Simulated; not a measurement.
# ZrTiO4 (P2_12_12): the dielectric response by several routes

Wanted: ε∞ of ZrTiO4 (P2_12_12) from perturbation theory, a sum over states and the RPA step of G0W0, with cost.

Main program and level: unnamed code; linear response on LDA, plane waves, PAW.

## (1) Set-up

The structure is orthorhombic, space group P2_12_12 (No. 18). The conventional cell has a = 4.743 Å, b = 5.104 Å, c = 5.651 Å, α = 90.00°, β = 90.00°, γ = 90.00°. Zr has 6 O at 2.03 to 2.21 Å nearest. Ti has 6 O at 1.90 to 2.06 Å nearest. Nearest to O lie 2 Ti at 1.90 to 2.02 Å and 1 Zr at 2.21 Å. Nearest to O lie 2 Zr at 2.03 to 2.06 Å and 1 Ti at 2.06 Å. Farther neighbours and most contacts between anions are not listed.

The cell and positions are those that the Materials Project relaxed with its own functionals (PBE, PBE+U or r2SCAN), kept fixed.

## (2) Response to a homogeneous field

The response to a uniform field gives ε∞, a yardstick for the screening that GW builds on its mesh.

This step: dielectric response by perturbation theory, LDA, plane waves, PAW; PAW set soft_1.

File input.yaml:

```yaml
crystal:
  lattice:
    - [4.74274337, 0.0, 0.0]
    - [0.0, 5.10380047, 0.0]
    - [0.0, 0.0, 5.65073233]
  atoms:
    - { symbol: Zr, position: [0.0, 0.5, 0.42203222] }
    - { symbol: Zr, position: [0.5, 0.0, 0.57796778] }
    - { symbol: Ti, position: [0.0, 0.0, 0.07107427] }
    - { symbol: Ti, position: [0.5, 0.5, 0.92892573] }
    - { symbol: O, position: [0.73671485, 0.17688986, 0.87517424] }
    - { symbol: O, position: [0.76328515, 0.67688986, 0.12482576] }
    - { symbol: O, position: [0.23671485, 0.32311014, 0.12482576] }
    - { symbol: O, position: [0.26328515, 0.82311014, 0.87517424] }
    - { symbol: O, position: [0.28320287, 0.33981253, 0.64871139] }
    - { symbol: O, position: [0.21679713, 0.83981253, 0.35128861] }
    - { symbol: O, position: [0.78320287, 0.16018747, 0.35128861] }
    - { symbol: O, position: [0.71679713, 0.66018747, 0.64871139] }
kpoints:
  mp_grid: { grid: [4, 4, 4] }
hamiltonian:
  xc: lda
  pseudopotentials: { kind: paw, paw: { folder: soft_1 }, xc_functional: pbe }
scf:
  occupations: { method: fixed }
dielectric: {}
```

On the command line:

```bash
dft run input.yaml --threads 3 --pin off --max-ram 92160MiB --backend cuda --events-out ev --progress --plain --runs-dir out --devices 1 --max-vram 13GiB
```

Numbers of over 12 decimals in the logs are rounded to 6 here.

What it wrote:

```text
GPUs: using 1 of 1 available (devices: 1).
Engine: dft, x86_64-unknown-linux-gnu
Pseudopotentials: kind: paw
Pseudopotential: Zr, paw, valence charge 12, recommended cutoff 420 eV (normal), soft_1/Zr.paw
Pseudopotential: Ti, paw, valence charge 12, recommended cutoff 420 eV (normal), soft_1/Ti.paw
Pseudopotential: O, paw, valence charge 6, recommended cutoff 420 eV (normal), soft_1/O.paw
Functional definition: SPW92
  exchange = slater_x
  correlation = pw_c
device memory: the entry about to start is reckoned to put 2.7 GiB on a device that reports 17.1 GiB free (of which the cap on the GPU budget leaves the run 13.0 GiB)
GPU FFT provider: cuFFT
GPU libraries: cuBLAS 13.8.2, cuFFT 12.4.0, cuSOLVER 12.3.4
Crystal: 12 atoms, lattice volume = 136.782 Å³
Basis set: ecut = 420 eV, 2673 PW (Γ), exchange–correlation on 64×72×80 points (8 copies of the dense FFT grid, shifted against one another)
Bands: 60, of which v1, the nominal top of the filled ones, is band 48 counted from 1 (47 counted from 0)
Symmetry: 4 space group operations
k-points: 36 of 64 (irreducible under 1 space group operation, time reversal used)
Non-local potential: Zr, projectors of the file, l = 0: 3, l = 1: 2, l = 2: 2, l = 3: 1
Non-local potential: Ti, projectors of the file, l = 0: 3, l = 1: 2, l = 2: 3, l = 3: 1
Non-local potential: O, projectors of the file, l = 0: 2, l = 1: 2, l = 2: 1
PAW form: soft (Blöchl's): semilocal exchange-correlation on the pseudo side does not see the compensation charge
PAW frozen core: Zr, regenerated for the run's functional, and the local potential with it (the file was generated under x = pbe(κ = 0.804, μ = 0.219515), c = pbe(β = 0.066725))
PAW frozen core: Ti, regenerated for the run's functional, and the local potential with it (the file was generated under x = pbe(κ = 0.804, μ = 0.219515), c = pbe(β = 0.066725))
PAW frozen core: O, regenerated for the run's functional, and the local potential with it (the file was generated under x = pbe(κ = 0.804, μ = 0.219515), c = pbe(β = 0.066725))
PAW one-centre angular grid: Zr, 590 points (default); XC on 64 Gauss nodes
PAW one-centre angular grid: Ti, 590 points (default); XC on 64 Gauss nodes
PAW one-centre angular grid: O, 110 points (default); XC on 64 Gauss nodes
Initial density: superposition of atomic densities (chi_scale 0.1, normalization cell, long waves kept (reshape's long-wave potential 0.06 eV rms))
Initial wavefunctions: pseudopotential atomic-orbital guess
GPU buffer pool allocated for 46080 grid points (all kernels)
GPU transforms: local potential and band sums: pruned to the plane-wave sphere, on 32×36×40
Functional: x = slater, c = lda
SCF iter   1: F=—  HF=-17517.800185 eV  |F-HF|=—  |Δ(HF+E_count)|=         —  Δρ=5.66e-2  dr2=4.51e0  ethr=3.10e-3  ⟨swp⟩=3.1  Hψ=6396  notcnv=0  defer=170
preconditioner: auto → Resta (q_TF=auto, 2.572 Å⁻¹)  ε∞=5.2  [insulator: Δε(μ)=2.920 eV  Ē_g=13.427 eV  n_scr=34 (ndim 8)  ℏωp=27.7 eV  f_vac=0.000  ε∞_Penn≈5.2]
SCF iter   2: F=—  HF=-17517.181721 eV  |F-HF|=—  |Δ(HF+E_count)|=   6.18e-1  Δρ=3.26e-2  dr2=1.16e0  ethr=3.10e-3  ⟨swp⟩=2.4  Hψ=3724  notcnv=0  defer=215
SCF iter   3: F=—  HF=-17517.017833 eV  |F-HF|=—  |Δ(HF+E_count)|=   1.64e-1  Δρ=1.97e-2  dr2=6.11e-1  ethr=1.20e-3  ⟨swp⟩=2.0  Hψ=3044  notcnv=0  defer=217
SCF iter   4: F=—  HF=-17516.911790 eV  |F-HF|=—  |Δ(HF+E_count)|=   1.06e-1  Δρ=6.73e-3  dr2=6.32e-2  ethr=6.36e-4  ⟨swp⟩=2.0  Hψ=3305  notcnv=0  defer=277
SCF iter   5: F=—  HF=-17516.904234 eV  |F-HF|=—  |Δ(HF+E_count)|=   7.56e-3  Δρ=2.62e-3  dr2=7.68e-3  ethr=6.58e-5  ⟨swp⟩=2.2  Hψ=3066  notcnv=0  defer=360
SCF iter   6: F=—  HF=-17516.904241 eV  |F-HF|=—  |Δ(HF+E_count)|=   7.82e-6  Δρ=6.14e-4  dr2=5.82e-4  ethr=8.00e-6  ⟨swp⟩=2.5  Hψ=3263  notcnv=0  defer=360
SCF iter   7: F=—  HF=-17516.904370 eV  |F-HF|=—  |Δ(HF+E_count)|=   1.29e-4  Δρ=1.92e-4  dr2=5.56e-5  ethr=6.06e-7  ⟨swp⟩=2.0  Hψ=2802  notcnv=0  defer=360
SCF iter   8: F=—  HF=-17516.904057 eV  |F-HF|=—  |Δ(HF+E_count)|=   3.13e-4  Δρ=3.70e-5  dr2=1.78e-6  ethr=5.79e-8  ⟨swp⟩=2.0  Hψ=2705  notcnv=0  defer=206
SCF iter   9: F=—  HF=-17516.904561 eV  |F-HF|=—  |Δ(HF+E_count)|=   5.05e-4  Δρ=8.33e-6  dr2=9.68e-8  ethr=1.85e-9  ⟨swp⟩=2.3  Hψ=3184  notcnv=0  defer=206
SCF iter  10: F=—  HF=-17516.904561 eV  |F-HF|=—  |Δ(HF+E_count)|=   5.58e-9  Δρ=1.72e-6  dr2=3.17e-9  ethr=1.01e-10  ⟨swp⟩=2.0  Hψ=2837  notcnv=0  defer=206
SCF iter  11: F=—  HF=-17516.904561 eV  |F-HF|=—  |Δ(HF+E_count)|=  1.31e-10  Δρ=6.59e-7  dr2=5.85e-10  ethr=3.30e-12  ⟨swp⟩=2.0  Hψ=3314  notcnv=0  defer=206
SCF iter  12: F=-17516.904561 eV  HF=-17516.904561 eV  |F-HF|=0.00e0  |Δ(HF+E_count)|=  8.37e-11  Δρ=9.55e-8  dr2=1.11e-11  ethr=1.00e-12  ⟨swp⟩=10.1  Hψ=8062  notcnv=0
SCF 1 converged in 12 iterations: F = -17516.904561 eV  dr2 = 1.11e-11
  greatest PAW one-centre occupation: 0.998 electrons in one spin orbital (limit 2), on the Ti atom at site 3 (counted from 0), in its partial waves of l = 0
the response reads at least the filled bands of the reference SCF and the lowest empty band at each k-point, and that SCF's band table does not vouch for those bands. The notice of the band table in this run's record says why
device memory: the entry about to start is reckoned to put 0.1 GiB (of the 0.2 GiB reckoned in all, the device holds 0.1 GiB already) on a device that reports 17.0 GiB free (of which the cap on the GPU budget leaves the run 12.9 GiB)
device memory: the entry about to start is reckoned to put 2.1 GiB (of the 2.2 GiB reckoned in all, the device holds 0.1 GiB already) on a device that reports 17.0 GiB free (of which the cap on the GPU budget leaves the run 12.9 GiB)
DFPT response loops at Γ: preconditioner auto → Resta (q_TF=auto, 2.572 Å⁻¹)  ε∞=4.7 (no band partly filled); β = 1.00, the filter's whole step (`scf.mixing.beta` (0.50) is not read by the response loops at its default; to damp them type it under 1.00, their step now; it binds the ground state too); Broyden in place of MSR1
── the response to a field inside a basis, on 4×4×4 k-points: an SCF that follows is theirs, and a resumed run solves both again ──
device memory: the entry about to start is reckoned to put 0.3 GiB on a device that reports 22.0 GiB free (of which the cap on the GPU budget leaves the run 12.9 GiB)
GPU FFT provider: cuFFT
GPU libraries: cuBLAS 13.8.2, cuFFT 12.4.0, cuSOLVER 12.3.4
Bands: 49, of which v1, the nominal top of the filled ones, is band 48 counted from 1 (47 counted from 0)
k-points: 8 of 64 (time reversal used)
Initial density: handed on by an earlier stage of this run
Initial wavefunctions: pseudopotential atomic-orbital guess (no wavefunctions were taken with the density)
GPU buffer pool allocated for 46080 grid points (all kernels)
GPU transforms: band sums: pruned to the plane-wave sphere, on 32×36×40
Eigensolver: Dense (8 Hₖ)
SCF iter   1: F=—  HF=-17516.794654 eV  |F-HF|=—  |Δ(HF+E_count)|=         —  Δρ=6.05e-4  dr2=1.27e-4  ethr=1.00e-1
preconditioner: auto → Resta (q_TF=auto, 2.572 Å⁻¹)  ε∞=6.6  [insulator: Δε(μ)=2.847 eV  Ē_g=11.647 eV  n_scr=34 (ndim 8)  ℏωp=27.7 eV  f_vac=0.015  ε∞_Penn≈6.6]
SCF iter   2: F=—  HF=-17516.794651 eV  |F-HF|=—  |Δ(HF+E_count)|=   2.52e-6  Δρ=2.87e-4  dr2=4.78e-5  ethr=1.32e-7
SCF iter   3: F=—  HF=-17516.794652 eV  |F-HF|=—  |Δ(HF+E_count)|=   8.18e-7  Δρ=1.56e-4  dr2=1.27e-5  ethr=4.97e-8
SCF iter   4: F=—  HF=-17516.794652 eV  |F-HF|=—  |Δ(HF+E_count)|=   8.34e-8  Δρ=4.33e-5  dr2=2.18e-6  ethr=1.32e-8
SCF iter   5: F=—  HF=-17516.794652 eV  |F-HF|=—  |Δ(HF+E_count)|=   3.20e-7  Δρ=1.36e-5  dr2=2.27e-7  ethr=2.28e-9
SCF iter   6: F=-17516.794652 eV  HF=-17516.794652 eV  |F-HF|=3.71e-9  |Δ(HF+E_count)|=   2.14e-8  Δρ=4.25e-6  dr2=2.41e-8  ethr=2.36e-10
SCF 1 converged in 6 iterations: F = -17516.794652 eV  dr2 = 2.41e-8
  greatest PAW one-centre occupation: 0.998 electrons in one spin orbital (limit 2), on the Ti atom at site 2 (counted from 0), in its partial waves of l = 0
device memory: the entry about to start is reckoned to put 0.1 GiB on a device that reports 18.0 GiB free (of which the cap on the GPU budget leaves the run 12.9 GiB)
device memory: the entry about to start is reckoned to put 1.9 GiB on a device that reports 17.9 GiB free (of which the cap on the GPU budget leaves the run 12.8 GiB)
DFPT response loops at Γ: preconditioner auto → Resta (q_TF=auto, 2.572 Å⁻¹)  ε∞=4.6 (no band partly filled); β = 1.00, the filter's whole step (`scf.mixing.beta` (0.50) is not read by the response loops at its default; to damp them type it under 1.00, their step now; it binds the ground state too); Broyden in place of MSR1
SCF converged after 12 iterations
Free energy (F): -17516.904561 eV
Harris-Foulkes:  -17516.904561 eV  (|F-HF|=0.00e0)
Internal energy: -17516.904561 eV  (E = F + TS)
E sigma→0 (E₀):  -17516.904561 eV
Fermi energy:    8.625358 eV
--- Per-component energies (eV) ---
  E_band       = -637.262568
  E_kinetic    = 2527.393224
  E_local      = -5803.992636  (includes V_loc(G=0)·N_el)
  E_nonlocal   = 707.940157
  E_hartree    = 2100.320612
  E_xc         = -1102.559877
  E_vxc        = -1381.668895  (∫ρ·V_xc dr)
  E_paw        = -8911.389542  (= ΣΔE_a)
  E_vpaw       = -887.581706  (= ΣTr[D̂ρ^β])
  E_aug_tail   = 0.006142  (compensation charges beyond the density's cutoff)
  E_ewald      = -7036.790716
  E_core_change = 2.168073  (= ΣΔE_core)
  E_smearing   = -0.000000  (= −TS)
  E_closure    = -0.000000  (closes the sum)
  Σ components = -17516.904561   (vs F -17516.904561, Δ=0.00e0)
--- Band table (eV; the first three rows and the last of 36) ---
  k-point 0: bands = [... 44 lower, 8.1685, 8.3061, 8.5737, 8.6254, 11.2992, 11.6146, 11.6784, 12.1844, ... 8 higher]
  k-point 1: bands = [... 44 lower, 7.9477, 8.1289, 8.5455, 8.5693, 11.3331, 11.6961, 11.7924, 12.2293, ... 8 higher]
  k-point 2: bands = [... 44 lower, 7.7154, 7.7757, 8.4794, 8.5725, 11.3752, 11.8185, 11.9630, 12.1297, ... 8 higher]
  k-point 35: bands = [... 44 lower, 7.8840, 7.8840, 7.9130, 7.9130, 11.7871, 11.7871, 11.8280, 11.8280, ... 8 higher]
--- Dielectric response (ions clamped): 3 representative field directions + reference, inside a basis on a mesh of 64 k-points (Σ response iterations 21) ---
  ε∞ (high-frequency dielectric tensor):
        6.621400    -0.000000     0.000000
       -0.000000     6.494768    -0.000000
        0.000000    -0.000000     5.834248
  Born effective charges Z* (e; rows j = field, columns β = displacement):
    site 0:
         5.75261   -0.60523   -0.00000
         0.17875    5.91266   -0.00000
        -0.00000   -0.00000    5.75418
    site 1:
         5.75261    0.60523    0.00000
        -0.17875    5.91266   -0.00000
         0.00000   -0.00000    5.75418
    site 2:
         6.65939   -0.20142    0.00000
        -0.49436    6.59668   -0.00000
        -0.00000   -0.00000    5.17200
    site 3:
         6.65939    0.20142    0.00000
         0.49436    6.59668   -0.00000
         0.00000   -0.00000    5.17200
    site 4:
        -3.30587    1.45029   -1.36715
         1.39517   -3.18560    0.18511
        -1.19740    0.16188   -2.56999
    site 5:
        -3.30587   -1.45029   -1.36715
        -1.39517   -3.18560   -0.18511
        -1.19740   -0.16188   -2.56999
    site 6:
        -3.30587   -1.45029    1.36715
        -1.39517   -3.18560    0.18511
         1.19740    0.16188   -2.56999
    site 7:
        -3.30587    1.45029    1.36715
         1.39517   -3.18560   -0.18511
         1.19740   -0.16188   -2.56999
    site 8:
        -2.90013    1.01946   -1.27729
         0.87625   -3.06907   -0.35050
        -1.23867   -0.12372   -2.89310
    site 9:
        -2.90013   -1.01946   -1.27729
        -0.87625   -3.06907    0.35050
        -1.23867    0.12372   -2.89310
    site 10:
        -2.90013   -1.01946    1.27729
        -0.87625   -3.06907   -0.35050
         1.23867   -0.12372   -2.89310
    site 11:
        -2.90013    1.01946    1.27729
         0.87625   -3.06907    0.35050
         1.23867    0.12372   -2.89310
  Z* charge neutrality: 4.288e-3 e pre-enforcement
  solved inside a basis spanned on kpoints, on 4×4×4 k-points, its susceptibility summed on 6×6×6: ε∞ is read to err by 2.6e-2, Z* by 3.4e-2 e (field_mesh: kpoints solves on kpoints); Z* is corrected for what the basis lacks
```

Run time: 73 s. Hardware: 1 × NVIDIA H100 80GB HBM3 (shared by 6 runs) with 3 threads of AMD EPYC 7R13 (Zen 3), shared host; peak memory 2.4 GiB.

This step gave:

- stated error of ε∞: 0.026

One over ε∞ averages 0.16, under the quarter of exact exchange in PBE0, which by this rule of thumb may open the gap too far.

High-frequency dielectric tensor:

```
6.62 0.00 0.00
0.00 6.49 0.00
0.00 0.00 5.83
```

Born effective charge (e), principal values of the symmetric part by kind of site:

```csv
atom,atoms with these values,low,middle,high,mean
Zr1,2,5.60,5.75,6.06,5.81
Ti3,2,5.17,6.28,6.98,6.14
O5,4,-5.13,-2.69,-1.24,-3.02
O9,4,-4.39,-3.23,-1.24,-2.95
```

In full for Ti3:

```
 6.66 -0.20  0.00
-0.49  6.60  0.00
 0.00  0.00  5.17
```

## (3) Independent-particle spectrum

The independent-particle spectrum shows where the oscillator strength lies, before excitons and local fields.

This step: independent-particle optics on LDA, plane waves, PAW; PAW set soft_1.

Changes to input.yaml since step 2:

```diff
@@ -19,3 +19,3 @@
 kpoints:
-  mp_grid: { grid: [4, 4, 4] }
+  mp_grid: { grid: [6, 4, 4] }
 hamiltonian:
@@ -25,2 +25,4 @@
   occupations: { method: fixed }
-dielectric: {}
+  n_extra_bands: 93
+output:
+  optics: { e_range: [0, 25], de: 0.1, sigma: 0.2 }
```

What it wrote:

```text
[...]
GPUs: using 1 of 1 available (devices: 1).
[...]
GPU FFT provider: cuFFT
GPU libraries: cuBLAS 13.8.2, cuFFT 12.4.0, cuSOLVER 12.3.4
Crystal: 12 atoms, lattice volume = 136.782 Å³
Basis set: ecut = 420 eV, 2673 PW (Γ)
Bands: 141, of which v1, the nominal top of the filled ones, is band 48 counted from 1 (47 counted from 0)
Symmetry: 4 space group operations
[...]
k-points: 36 of 96 (time reversal used)
[...]
GPU buffer pool allocated for 46080 grid points (all kernels)
[...]
SCF iter   1: F=—  HF=-17517.804179 eV  |F-HF|=—  |Δ(HF+E_count)|=         —  Δρ=5.66e-2  dr2=4.53e0  ethr=3.10e-3  ⟨swp⟩=4.0  Hψ=17379  notcnv=0  defer=3159
[...]
SCF iter  13: F=-17516.904799 eV  HF=-17516.904799 eV  |F-HF|=7.28e-12  |Δ(HF+E_count)|=  7.28e-12  Δρ=8.37e-8  dr2=8.56e-12  ethr=1.00e-12  ⟨swp⟩=12.1  Hψ=34102  notcnv=0
SCF 1 converged in 13 iterations: F = -17516.904799 eV  dr2 = 8.56e-12
[...]
Optics k sum: 0 of 36 k-points
Optics k sum: 2 of 36 k-points
[...]
Optics k sum: 36 of 36 k-points
[...]
SCF converged after 13 iterations
Free energy (F): -17516.904799 eV
[...]
Internal energy: -17516.904799 eV  (E = F + TS)
E sigma→0 (E₀):  -17516.904799 eV
Fermi energy:    8.625329 eV
[...]
--- Band table (eV; the first three rows and the last of 36) ---
  k-point 0: bands = [... 44 lower, 8.1685, 8.3061, 8.5737, 8.6253, 11.2992, 11.6147, 11.6785, 12.1845, ... 89 higher]
  k-point 1: bands = [... 44 lower, 7.9477, 8.1289, 8.5455, 8.5693, 11.3332, 11.6961, 11.7924, 12.2294, ... 89 higher]
  k-point 2: bands = [... 44 lower, 7.7154, 7.7757, 8.4794, 8.5725, 11.3753, 11.8186, 11.9630, 12.1298, ... 89 higher]
  k-point 35: bands = [... 44 lower, 7.8840, 7.8840, 7.9130, 7.9130, 11.7871, 11.7871, 11.8281, 11.8281, ... 89 higher]
```

Wall time 89 s (1 × NVIDIA H100 80GB HBM3 (shared by 6 runs) with 3 threads); peak memory 2.9 GiB.

Numbers from this step:

```
ε∞ without local fields (xx, yy, zz)                                   : 6.879, 6.712, 6.148
electrons in the f-sum (xx, yy, zz)                                    : 65.24, 65.64, 65.28
bands in the explicit sum (the static value is completed to all bands) : 141
```

The sum gives ε∞ = 6.88, 6.71 and 6.15 without local fields.

The ε₂ has structure finer than the step of the table below, so its rows give means over 1 eV, whole bins alone (the curve runs from 0 to 25 eV). Peaks (eV: height): xx 4.2: 8.32, 5.7: 7.25; yy 4.1: 8.72, 6.3: 7.84, 9.8: 4.88; zz 4.2: 8.64, 6.3: 7.19.

Independent particles, no local fields, Gaussian width 0.2 eV. The ε₂ by photon energy; means over each step:

```csv
photon energy (eV),xx,yy,zz
1,0,0,0
2,0.00886,7.8e-4,2.1e-4
3,3.51,1.90,0.829
4,7.60,7.39,7.02
5,6.33,5.96,5.33
6,6.67,6.84,6.42
7,5.55,7.13,5.52
8,4.12,4.60,4.42
9,3.26,3.70,3.89
10,3.76,4.67,3.87
11,2.67,2.85,2.99
12,1.96,1.73,1.75
13,1.56,1.27,1.57
14,1.17,1.13,1.03
15,1.16,1.27,1.00
16,1.20,1.41,1.22
17,1.37,1.26,1.38
18,1.46,1.39,1.28
19,1.60,1.47,1.56
20,1.28,1.38,1.65
21,1.57,1.35,1.51
22,1.24,1.20,1.12
23,0.925,0.960,0.948
24,0.732,0.718,0.786
```

[end of part 1 of 2]

[Paths, hosts, dates, memory and timing lines, banners, echoed tables and standing remarks are left out of the program output.]

[Logs are printed without paths, hosts, clocks, repeated set-up lines and the standing remarks that a program may print on its own settings, such as how far it seeks lower states.]

[Runs of the session that timed out or met a known fault of the program may be left out.]

[Cells called generated may have been cut or substituted from an entry of the Crystallography Open Database or the Materials Project.]

[Hosts, paths, dates, database ids (printed as entryN), source tags and the programs' standing remarks are cut or masked in the printed files.]
